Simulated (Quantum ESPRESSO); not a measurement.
# Monolayer H-MoTe2, strain +1 %: surface electronic structure

Aim: the bands that angle-resolved photoemission would see on monolayer H-MoTe2, strain +1 %, and the vacuum level. Spin–orbit coupling is left out of the bands unless a step names it.

Program: Quantum ESPRESSO 7.5. Level of theory: DFT, PBEsol, plane waves, ultrasoft GBRV pseudopotentials, scalar-relativistic. Results are calculated unless marked as measured.

This is a report of a sequence of runs, with most program output left out.

### Step 1. The structure

The structure is hexagonal, space group P6_3/mmc (No. 194). The conventional cell has a = 3.518 Å, b = 3.518 Å, c = 13.974 Å, α = 90.00°, β = 90.00°, γ = 120.00°. Nearest to Te lie 3 Mo at 2.72 Å. Nearest to Mo lie 6 Te at 2.72 Å. Farther neighbours and most contacts between anions are not listed.

Coordinates:

```
Te Mo
1.0
     3.51820    0.00000    0.00000
    -1.75910    3.04685    0.00000
     0.00000    0.00000   13.97360
Te Mo
4 2
Direct
  0.66667 0.33333 0.37900
  0.33333 0.66667 0.87900
  0.66667 0.33333 0.12100
  0.33333 0.66667 0.62100
  0.66667 0.33333 0.75000
  0.33333 0.66667 0.25000
```

### Step 2. Projected DOS and spectra

projwfc.x splits the states by atom and shell, which the spectra need, since each shell has its own cross section.

File projwfc.in:

```
&projwfc
  prefix = 'pes'
  outdir = './tmp'
  filpdos = 'pes'
  ngauss = 0
  degauss = 0.00735
  DeltaE = 0.05
  Emin = -19.7
  Emax = 22.3
/
```

Command:

```console
> OMP_NUM_THREADS=1 mpirun -n 4 projwfc.x -nk 4 -in projwfc.in > projwfc.out
```

It took 2.7 s on 4 MPI ranks of Intel Xeon Platinum 8259CL at 2.50GHz (Skylake/Cascade Lake), shared host.

Numbers from this step:

```yaml
zero_of_energy: valence-band maximum
gap_from_the_dos_mesh: 0.681 eV
share_of_occupied_states_in_no_projected_shell: 0.0066 of the occupied states in the window
```

This run's widths, added to any smearing of the DOS itself: Gaussian 0.1 eV, Lorentzian 0.05 eV plus 0.08 an eV of depth. The intensity by binding energy, zero at the valence-band maximum; values in % of the maximum within 13 eV:

```
binding energy (eV)  21.2 eV  60 eV  1486.7 eV  5950 eV  9251.7 eV
                 -1     1.23   1.27       1.33     1.48       1.42
                  0     11.4   11.3       10.8     10.1       9.20
                  1     73.3   72.2       65.5     54.9       48.2
                  2     72.4   72.9       74.8     78.2       72.3
                  3     50.2   51.7       57.6     67.7       64.3
                  4     32.2   34.1       42.0     55.5       53.9
                  5     35.1   37.0       47.6     64.5       62.0
                  6     5.86   6.47       8.85     12.9       12.8
                  7     1.47   1.83       2.60     4.17       4.41
                  8    0.872   1.41       2.27     4.24       4.77
                  9    0.878   2.01       3.64     7.59       8.87
                 10     2.36   6.64       12.7     27.7       32.8
                 11     5.23   18.7       37.3     83.0       98.5
                 12        -   8.90       18.9     43.2       51.2
                 13        -   3.40       7.30     16.8       19.9
                 14        -   1.15       2.36     5.28       6.24
```

Maxima picked by a test of local sharpness, so broad peaks and shoulders can be missing; peaks within 0.45 eV of a curve's cut are left out. Valence peaks, by row:

| photon energy (eV) | binding energy (eV) | height (% of the maximum within 13 eV) | main shell | its share (%) |
| --- | --- | --- | --- | --- |
| 21.2 | 10.73 | 6.062 | Mo 4d | 88.73 |
| 21.2 | 4.783 | 39.76 | Mo 4d | 59.99 |
| 21.2 | 2.583 | 64.78 | Mo 4d | 79.27 |
| 21.2 | 1.533 | 100 | Mo 4d | 79.65 |
| 21.2 | 1.133 | 83.11 | Mo 4d | 84.32 |
| 21.2 | 0.6325 | 94.29 | Mo 4d | 86.11 |
| 60 | 10.83 | 19.19 | Te 5s | 66.73 |
| 60 | 4.783 | 41.7 | Mo 4d | 54.49 |
| 60 | 3.283 | 51.04 | Mo 4d | 63.65 |
| 60 | 2.583 | 65.03 | Mo 4d | 75.21 |
| 60 | 1.533 | 100 | Mo 4d | 75.86 |
| 60 | 1.133 | 82.11 | Mo 4d | 81.29 |
| 60 | 0.6325 | 92.8 | Mo 4d | 83.32 |
| 1487 | 10.88 | 37.93 | Te 5s | 85.14 |
| 1487 | 4.833 | 52.57 | Te 5p | 64.65 |
| 1487 | 3.383 | 59.6 | Te 5p | 53.97 |
| 1487 | 2.633 | 65.77 | Mo 4d | 52.05 |
| 1487 | 1.533 | 100 | Mo 4d | 53.69 |
| 1487 | 1.183 | 76.84 | Mo 4d | 59.5 |
| 1487 | 0.5825 | 84.57 | Mo 4d | 64.25 |
| 5950 | 10.88 | 84.18 | Te 5s | 94.87 |
| 5950 | 4.833 | 70.03 | Te 5p | 83.49 |
| 5950 | 3.433 | 75.61 | Te 5p | 73.88 |
| 5950 | 2.733 | 68.23 | Te 5p | 73.98 |
| 5950 | 1.533 | 100 | Te 5p | 73.95 |
| 5950 | 0.5825 | 71.71 | Te 5p | 68 |
| 9252 | 10.88 | 100 | Te 5s | 96.31 |
| 9252 | 4.833 | 67.09 | Te 5p | 84.77 |
| 9252 | 3.483 | 73.14 | Te 5p | 74.62 |
| 9252 | 1.533 | 91.24 | Te 5p | 78.83 |
| 9252 | 0.5825 | 62.94 | Te 5p | 75.36 |

The spectra weight each projected shell by its atomic cross section (Dirac–Hartree–Slater) and angular factor, for unpolarised light with the analyser at 45° from the beam. Broadening, on top of any smearing of the DOS itself: a Gaussian of 0.1 eV and a Lorentzian of 0.05 eV plus 0.08 times the binding energy (full widths). Curves are cut 10 eV under the photon energy, above any shell that the free atom's threshold puts out of reach, or at the lower edge of the window: 11.2 eV at 21.2 eV, 14.8 eV at 60 eV, 14.8 eV at 1486.7 eV, 14.8 eV at 5950 eV and 14.8 eV at 9251.7 eV. Dipole terms alone, which is rough above 3 keV; no background, satellites or final-state effects.

Share of each shell in the spectrum's area (%), by photon energy:

```
shell  21.2 eV  60 eV  1486.7 eV  5950 eV  9251.7 eV
Te 5s      0.2    9.6       20.5     37.9       44.7
Te 5p     23.9   24.2       38.8     49.8       47.4
Mo 5s      0.0    0.6        0.8      1.4        1.6
Mo 4d     75.7   65.1       39.0     10.0        5.5
```

Cross sections used, in Mb an electron:

```
shell  21.2 eV  60 eV  1486.7 eV  5950 eV  9251.7 eV
Te 5s    0.034  0.061     8.4e-4   6.2e-5     2.5e-5
Te 5p      1.4  0.050     6.2e-4   3.1e-5     9.8e-6
Mo 5s    0.022  0.023     2.2e-4   1.5e-5     5.6e-6
Mo 4d      5.0   0.24     8.4e-4   8.0e-6     1.5e-6
```

### Step 3. Relaxation

System of this step: Te2Mo. The cell holds 3 atoms: 2 Te and 1 Mo. Cell: a = 3.553 Å, b = 3.553 Å, c = 18.605 Å, α = 90.0°, β = 90.0°, γ = 120.0°. It derives from Te2Mo. How the cell was made: sheets cut from a layered crystal; 1 sheet; biaxial strain (%): 1. Regions: L1, 1 atom (1 Te); L2, 1 atom (1 Mo); L3, 1 atom (1 Te). Vacuum lies along c.

The cut or typed positions aren't at rest, and spectra shift with geometry, so the relaxation comes first. A dispersion term is on.

File relax.in:

```
&control
  calculation = 'relax'
  prefix = 'pes'
  outdir = './tmp'
  pseudo_dir = './pp'
  tprnfor = .true.
  nstep = 45
  forc_conv_thr = 0.00117
/
&system
  ibrav = 0
  nat = 3
  ntyp = 2
  ecutwfc = 40.0
  ecutrho = 200.0
  occupations = 'smearing'
  nbnd = 21
  smearing = 'fd'
  degauss = 0.00147
  vdw_corr = 'dft-d3'
  dftd3_version = 4
/
&electrons
  conv_thr = 1.8e-08
  mixing_beta = 0.3
  electron_maxstep = 120
  mixing_mode = 'local-TF'
/
&ions
/
ATOMIC_SPECIES
Te 127.6000 te_pbesol_v1.uspp.F.UPF
Mo 95.9500 mo_pbesol_v1.uspp.F.UPF
CELL_PARAMETERS angstrom
 3.553382000 0.000000000 0.000000000
 -1.776691000 3.077319082 0.000000000
 0.000000000 0.000000000 18.605188800
ATOMIC_POSITIONS crystal
Te 0.666666667 0.333333333 0.596886649
Mo 0.333333333 0.666666667 0.500000000
Te 0.666666667 0.333333333 0.403113351
K_POINTS automatic
6 6 1 0 0 0
```

Command:

```console
> OMP_NUM_THREADS=1 mpirun -n 4 pw.x -nk 4 -in relax.in > relax.out
```

Elapsed: 47 s, on 4 MPI ranks; 3.1 min of CPU time.

Relaxation path:

| step | energy less that of the first step (eV) | largest force (eV/Å) |
| --- | --- | --- |
| 1 | 0.0000 | 0.2810 |
| 2 | -0.0028 | 0.2014 |
| 3 | -0.0048 | 0.1126 |
| 4 | -0.0057 | 0.0024 |

The atoms that moved most (Å):

```
atom     dx     dy      dz  length
 Te3  0.000  0.000   0.020   0.020
 Te1  0.000  0.000  -0.020   0.020
```

Final coordinates:

```cif
data_structure
_symmetry_space_group_name_H-M 'P 1'
_symmetry_Int_Tables_number 1
_cell_length_a 3.5534
_cell_length_b 3.5534
_cell_length_c 18.6052
_cell_angle_alpha 90.000
_cell_angle_beta 90.000
_cell_angle_gamma 120.000
_cell_volume 203.45
loop_
_atom_site_label
_atom_site_type_symbol
_atom_site_fract_x
_atom_site_fract_y
_atom_site_fract_z
_atom_site_occupancy
Te1 Te 0.66667 0.33333 0.59580 1
Mo2 Mo 0.33333 0.66667 0.50000 1
Te3 Te 0.66667 0.33333 0.40420 1
```

A gap read on the k-mesh alone can miss the band edges.

Numbers from this step:

```yaml
free_energy: -2616.7909 eV
fermi_energy: 0.9285 eV
gap_on_the_k_mesh: 1.045 eV
```

The relaxation ends 1.9 meV an atom lower, with a largest force of 0.0024 eV/Å.

### Step 4. Self-consistent run

The self-consistent run comes first.

File scf.in:

```
&control
  calculation = 'scf'
  prefix = 'pes'
  outdir = './tmp'
  pseudo_dir = './pp'
  tprnfor = .true.
/
&system
  ibrav = 0
  nat = 3
  ntyp = 2
  ecutwfc = 40.0
  ecutrho = 200.0
  occupations = 'smearing'
  nbnd = 21
  smearing = 'fd'
  degauss = 0.00147
/
&electrons
  conv_thr = 1.8e-08
  mixing_beta = 0.3
  electron_maxstep = 120
  mixing_mode = 'local-TF'
/
ATOMIC_SPECIES
Te 127.6000 te_pbesol_v1.uspp.F.UPF
Mo 95.9500 mo_pbesol_v1.uspp.F.UPF
CELL_PARAMETERS angstrom
 3.553382090 0.000000000 0.000000000
 -1.776691050 3.077317730 0.000000000
 0.000000000 0.000000000 18.605188820
ATOMIC_POSITIONS crystal
Te 0.666666670 0.333333330 0.595800340
Mo 0.333333330 0.666666670 0.500000000
Te 0.666666670 0.333333330 0.404199660
K_POINTS automatic
12 12 1 0 0 0
```

Command:

```console
> OMP_NUM_THREADS=1 mpirun -n 4 pw.x -nk 4 -in scf.in > scf.out
```

Elapsed: 27 s, on 4 MPI ranks.

This step gave:

* free energy: -2615.7929 eV
* Fermi energy: 0.9287 eV
* gap on the k-mesh: 1.047 eV

### Step 5. Planar potential and vacuum level

pp.x writes the bare plus Hartree potential and average.x takes its planar mean, whose flat part in the vacuum is the vacuum level.

File pp.in:

```
&inputpp
  prefix = 'pes'
  outdir = './tmp'
  filplot = 'v.dat'
  plot_num = 11
/
```

File average.in:

```
1
v.dat
1.0
400
3
3.779
```

Command:

```console
> OMP_NUM_THREADS=1 pp.x -in pp.in > pp.out
> OMP_NUM_THREADS=1 average.x < average.in > average.out
```

Elapsed: 3.5 s, on 1 MPI rank.

Numbers from this step:

```yaml
ionisation_potential_upper_face: 4.972 eV
upper_vacuum_level_less_the_lowest_empty_level_kohn_sham_affinity: 3.926 eV
ionisation_potential_lower_face: 4.972 eV
```

From the valence-band maximum. Planar mean, electrostatic potential against z:

| z (Å) | planar mean, electrostatic potential (eV) |
| --- | --- |
| 0.0 | 4.97 |
| 0.5 | 4.97 |
| 1.0 | 4.97 |
| 1.5 | 4.97 |
| 2.0 | 4.97 |
| 2.5 | 4.97 |
| 3.0 | 4.97 |
| 3.5 | 4.97 |
| 4.0 | 4.97 |
| 4.5 | 4.96 |
| 5.0 | 4.91 |
| 5.5 | 4.74 |
| 6.0 | 4.03 |
| 6.5 | 1.35 |
| 7.0 | 9.78 |
| 7.5 | 21.7 |
| 8.0 | 10.3 |
| 8.5 | -4.21 |
| 9.0 | -16.0 |
| 9.5 | -18.7 |
| 10.0 | -5.72 |
| 10.5 | 6.15 |
| 11.0 | 21.3 |
| 11.5 | 13.5 |
| 12.0 | 1.03 |
| 12.5 | 3.71 |
| 13.0 | 4.66 |
| 13.5 | 4.89 |
| 14.0 | 4.95 |
| 14.5 | 4.97 |
| 15.0 | 4.97 |
| 15.5 | 4.97 |
| 16.0 | 4.97 |
| 16.5 | 4.97 |
| 17.0 | 4.97 |
| 17.5 | 4.97 |
| 18.0 | 4.97 |
| 18.5 | 4.97 |

### Step 6. Bands by layer

The bands are solved at chosen points on the fixed potential, and their plane-wave coefficients give each state's share by layer.

File bands.in:

```
&control
  calculation = 'bands'
  prefix = 'pes'
  outdir = './tmp'
  pseudo_dir = './pp'
  verbosity = 'high'
/
&system
  ibrav = 0
  nat = 3
  ntyp = 2
  ecutwfc = 40.0
  ecutrho = 200.0
  occupations = 'smearing'
  nbnd = 21
  smearing = 'fd'
  degauss = 0.00147
/
&electrons
  conv_thr = 1.8e-08
  mixing_beta = 0.3
  electron_maxstep = 120
  mixing_mode = 'local-TF'
  diago_full_acc = .true.
/
ATOMIC_SPECIES
Te 127.6000 te_pbesol_v1.uspp.F.UPF
Mo 95.9500 mo_pbesol_v1.uspp.F.UPF
CELL_PARAMETERS angstrom
 3.553382090 0.000000000 0.000000000
 -1.776691050 3.077317730 0.000000000
 0.000000000 0.000000000 18.605188820
ATOMIC_POSITIONS crystal
Te 0.666666670 0.333333330 0.595800340
Mo 0.333333330 0.666666670 0.500000000
Te 0.666666670 0.333333330 0.404199660
K_POINTS crystal
48
 0.33333333 0.33333333 0.00000000 1
 0.31666667 0.31666667 0.00000000 1
 0.30000000 0.30000000 0.00000000 1
 0.28333333 0.28333333 0.00000000 1
 0.26666667 0.26666667 0.00000000 1
 0.25000000 0.25000000 0.00000000 1
 ! [... 40 more points ...]
 0.36666667 0.26666667 0.00000000 1
 0.35000000 0.30000000 0.00000000 1
```

Command:

```console
> OMP_NUM_THREADS=1 mpirun -n 4 pw.x -nk 4 -in bands.in > bands.out
```

Elapsed: 28 s, on 4 MPI ranks; 1.8 min of CPU time.

A(k,E), total over k along the path and E. Zero: valence-band maximum.

Values in eV⁻¹, 12 rows by 16 columns, each cell a mean:
```
0.95 0.99 0.94 0.91 0.90 1.06 2.19 1.49 0.89 0.96 0.98 1.35 2.31 1.97 1.16 0.95
0.85 0.21 0.21 0.23 0.89 3.05 2.80 3.30 1.93 0.74 0.98 1.01 0.66 0.95 0.62 0.87
1.23 2.28 2.30 2.40 2.33 0.60 0.10 0.17 1.49 2.28 1.92 1.73 1.57 1.60 1.76 1.20
0.99 0.63 0.63 0.55 0.14 0.08 0.07 0.08 0.10 0.19 0.27 0.31 0.48 0.44 0.75 1.00
0.99 0.96 0.85 0.53 0.78 0.99 0.99 0.98 0.84 0.28 0.22 0.72 1.02 0.98 0.98 0.98
0.22 0.77 1.21 2.01 2.19 2.24 2.27 2.23 2.60 2.86 2.69 1.82 1.33 1.08 0.35 0.21
0.94 0.52 1.03 1.15 1.88 2.66 2.69 2.75 1.94 1.04 1.16 1.43 1.60 1.47 1.35 0.95
2.06 2.75 2.04 2.13 1.25 0.15 0.09 0.10 0.68 1.74 0.69 0.72 0.87 1.33 2.21 2.06
1.46 0.98 1.49 1.18 0.38 0.08 0.06 0.06 0.14 0.87 1.86 1.25 0.56 0.48 0.51 1.40
1.50 1.22 0.56 0.15 0.65 0.94 0.94 0.94 0.88 0.36 0.58 1.11 1.21 1.44 1.68 1.56
0.05 0.05 0.03 0.03 0.03 0.04 0.06 0.05 0.03 0.03 0.03 0.13 0.62 0.38 0.08 0.05
0.02 0.02 0.02 0.01 0.01 0.01 0.02 0.01 0.01 0.01 0.02 0.02 0.03 0.02 0.02 0.02
```
Columns: k along the path (Å⁻¹) from 0 to 2.79; rows upwards: E (eV) from -7.24 to 4.20.

A(k,E), top over k along the path and E. Zero: valence-band maximum.

Ten even steps from '0' (0.00 eV⁻¹) to '9' (1.59 eV⁻¹), each cell a mean:
```
111100000012221000001133222211
000122233224752233322234421000
000000000379798410002210020000
110000003540003544320000002211
223323455200000143321100001122
000122220000000001222210000000
000000000000000000000000000000
000000000000000000000000000000
001100001111111100000122211100
000013444332223343223322100000
001331121221111233443211221000
221002112134443101111122233222
000121122310001320001122212100
666532331000000013100000012566
133235310000000001442222222221
310121100000000000023100000013
554322111000000012121233333345
011100000122222100001200012310
000000000000000000000023321000
000000000000000000000000000000
000000000000000000000000000000
000000000000000000000000000000
```
Columns: k along the path (Å⁻¹) from 0 to 2.79; rows upwards: E (eV) from -7.24 to 4.20.

A(k,E), middle over k along the path and E. Zero: valence-band maximum.

Values in eV⁻¹, 12 rows by 16 columns, each cell a mean:
```
0.26 0.26 0.23 0.19 0.14 0.07 0.21 0.11 0.10 0.16 0.18 0.30 0.56 0.48 0.29 0.26
0.47 0.08 0.06 0.06 0.19 0.51 0.36 0.49 0.36 0.17 0.23 0.23 0.15 0.22 0.21 0.48
0.42 1.03 0.98 0.82 0.61 0.12 0.02 0.03 0.35 0.66 0.75 0.90 0.95 0.98 0.86 0.40
0.57 0.33 0.27 0.20 0.03 0.02 0.02 0.02 0.02 0.06 0.10 0.16 0.31 0.27 0.44 0.58
0.63 0.56 0.43 0.20 0.20 0.25 0.25 0.25 0.22 0.09 0.07 0.17 0.20 0.38 0.55 0.63
0.06 0.14 0.21 0.51 0.62 0.59 0.69 0.62 0.70 0.82 0.81 0.55 0.40 0.22 0.08 0.05
0.17 0.08 0.19 0.25 0.48 1.03 1.11 1.12 0.65 0.26 0.26 0.28 0.30 0.24 0.20 0.17
0.35 0.49 0.42 0.43 0.38 0.06 0.03 0.04 0.22 0.39 0.13 0.23 0.29 0.38 0.43 0.35
0.19 0.13 0.26 0.36 0.13 0.03 0.02 0.02 0.05 0.29 0.40 0.20 0.13 0.10 0.09 0.19
0.16 0.16 0.11 0.05 0.24 0.35 0.35 0.35 0.32 0.13 0.13 0.15 0.10 0.13 0.17 0.16
0.01 0.01 0.01 0.01 0.01 0.02 0.02 0.02 0.01 0.01 0.01 0.02 0.07 0.04 0.01 0.01
0.00 0.00 0.00 0.00 0.00 0.00 0.01 0.00 0.00 0.00 0.00 0.00 0.00 0.00 0.00 0.00
```
Columns: k along the path (Å⁻¹) from 0 to 2.79; rows upwards: E (eV) from -7.24 to 4.20.

Peaks of A(k,E) at the labelled points: for each region the eleven nearest the zero at most, each over 6 % of that point's highest, and the highest may be left out; weight and spread sum the levels within three half widths or 0.3 eV, so near peaks share levels. Peaks of the spectral function, the first 40 of 82 rows:

```csv
point,weight on,E (eV),A (1/eV),weight near the peak,rms spread of levels (eV)
K,total,-4.53,4.937,2,0.076
K,total,-4.41,4.947,2,0.076
K,total,-3.85,4.151,1,0
K,total,-2.95,7.772,2,0.014
K,total,-1.67,4.018,1,0
K,total,0.01,4.017,1,0
K,total,1.05,4.062,1,0
K,total,1.91,4.083,1,0
K,total,2.55,4.046,1,0
K,total,4.11,4.033,1,0
K,top,-4.53,1.384,0.59,0.076
K,top,-4.39,1.537,0.59,0.076
K,top,-3.85,1.236,0.297,0
K,top,-2.95,2.544,0.658,0.014
K,top,-1.67,1.091,0.272,0
K,top,0.01,0.407,0.1,0
K,top,1.05,0.172,0.039,0
K,top,1.91,1.089,0.271,0
K,top,2.55,0.495,0.12,0
K,top,4.11,0.721,0.178,0
K,middle,-4.55,0.567,0.189,0.071
K,middle,-3.85,0.61,0.148,0
K,middle,-2.95,1.385,0.351,0.006
K,middle,-1.67,0.726,0.179,0
K,middle,0.01,2.646,0.663,0
K,middle,1.05,2.393,0.593,0
K,middle,1.91,1.108,0.263,0
K,middle,2.55,2.298,0.574,0
K,middle,4.11,1.102,0.272,0
Γ,total,-5.01,3.959,1,0
Γ,total,-1.73,9.789,3,0.045
Γ,total,-0.93,8.175,2,0
Γ,total,-0.39,4.146,1,0
Γ,total,3.07,8.55,4,0.147
Γ,total,3.35,8.529,4,0.147
Γ,total,4.01,4.262,1,0
Γ,top,-5.01,0.892,0.225,0
Γ,top,-1.65,1.615,0.504,0.046
Γ,top,-0.93,1.082,0.261,0
Γ,top,-0.39,0.807,0.197,0
```

States with weight above 0.08 nearest the zero at K of the zone, within the window kept, -5.4 to 4.2 eV (levels that the program groups as degenerate share a row):

| E (eV) | weight, total | weight, top | weight, middle |
| --- | --- | --- | --- |
| -4.40 | 1.00 | 0.32 | 0.06 |
| -3.85 | 1.00 | 0.30 | 0.15 |
| -2.97 | 1.00 | 0.26 | 0.33 |
| -2.94 | 1.00 | 0.40 | 0.02 |
| -1.68 | 1.00 | 0.27 | 0.18 |
| 0.00 | 1.00 | 0.10 | 0.66 |
| 1.05 | 1.00 | 0.04 | 0.59 |
| 1.90 | 1.00 | 0.27 | 0.26 |
| 2.54 | 1.00 | 0.12 | 0.57 |
| 4.10 | 1.00 | 0.18 | 0.27 |

States with weight above 0.08 nearest the zero at Γ of the zone, within the window kept, -5.4 to 4.2 eV (levels that the program groups as degenerate share a row):

| E (eV) | weight, total | weight, top | weight, middle |
| --- | --- | --- | --- |
| -5.01 | 1.00 | 0.23 | 0.38 |
| -1.75 | 2.00 | 0.18 | 1.17 |
| -1.65 | 1.00 | 0.32 | 0.06 |
| -0.94 | 2.00 | 0.26 | 0.62 |
| -0.39 | 1.00 | 0.20 | 0.24 |
| 3.06 | 2.00 | 0.68 | 0.20 |
| 3.35 | 2.00 | 0.72 | 0.34 |
| 4.00 | 1.00 | 0.20 | 0.01 |

States with weight above 0.08 nearest the zero at M of the zone, within the window kept, -5.4 to 4.2 eV (levels that the program groups as degenerate share a row):

```
E (eV)  weight, total  weight, top  weight, middle
 -3.37           1.00         0.23            0.37
 -2.35           1.00         0.20            0.22
 -1.57           1.00         0.30            0.14
 -0.74           1.00         0.16            0.39
 -0.37           1.00         0.31            0.14
  1.41           1.00         0.07            0.72
  1.73           1.00         0.09            0.56
  3.29           1.00         0.23            0.20
  3.72           1.00         0.33            0.20
  3.88           1.00         0.26            0.30
```

### Step 7. Outcome

- ionisation potential: 4.97 eV
- electron affinity (Kohn–Sham): 3.93 eV

What this shows: The valence top of monolayer H-MoTe2, strain +1 % lies 4.97 eV below the vacuum and the lowest empty level 3.93 eV. The gap on the path is direct at K. The scalar-relativistic gap is 0.37 eV wider than in the crystal as given, the usual direction, since the bands that disperse along the stacking narrow in few sheets; relaxation of the sheet may add to it. The strain counts from the parent's lattice, not from this functional's own. Spin–orbit coupling is left out, which matters for the heavy atoms here. The affinity uses the Kohn–Sham gap, which is too small, so the true affinity is lower and the true ionisation potential usually higher.

[Logs are printed without paths, hosts, clocks, repeated set-up lines and the standing remarks that a program may print on its own settings, such as how far it seeks lower states.]

[Hosts, paths, dates, database ids (printed as entryN), source tags and the programs' standing remarks are cut or masked in the printed files.]

[Maps of the electrostatic potential energy from the unnamed code leave out the sawtooth potential of an applied field or a dipole correction, so their vacuum need not be flat; work functions include it.]
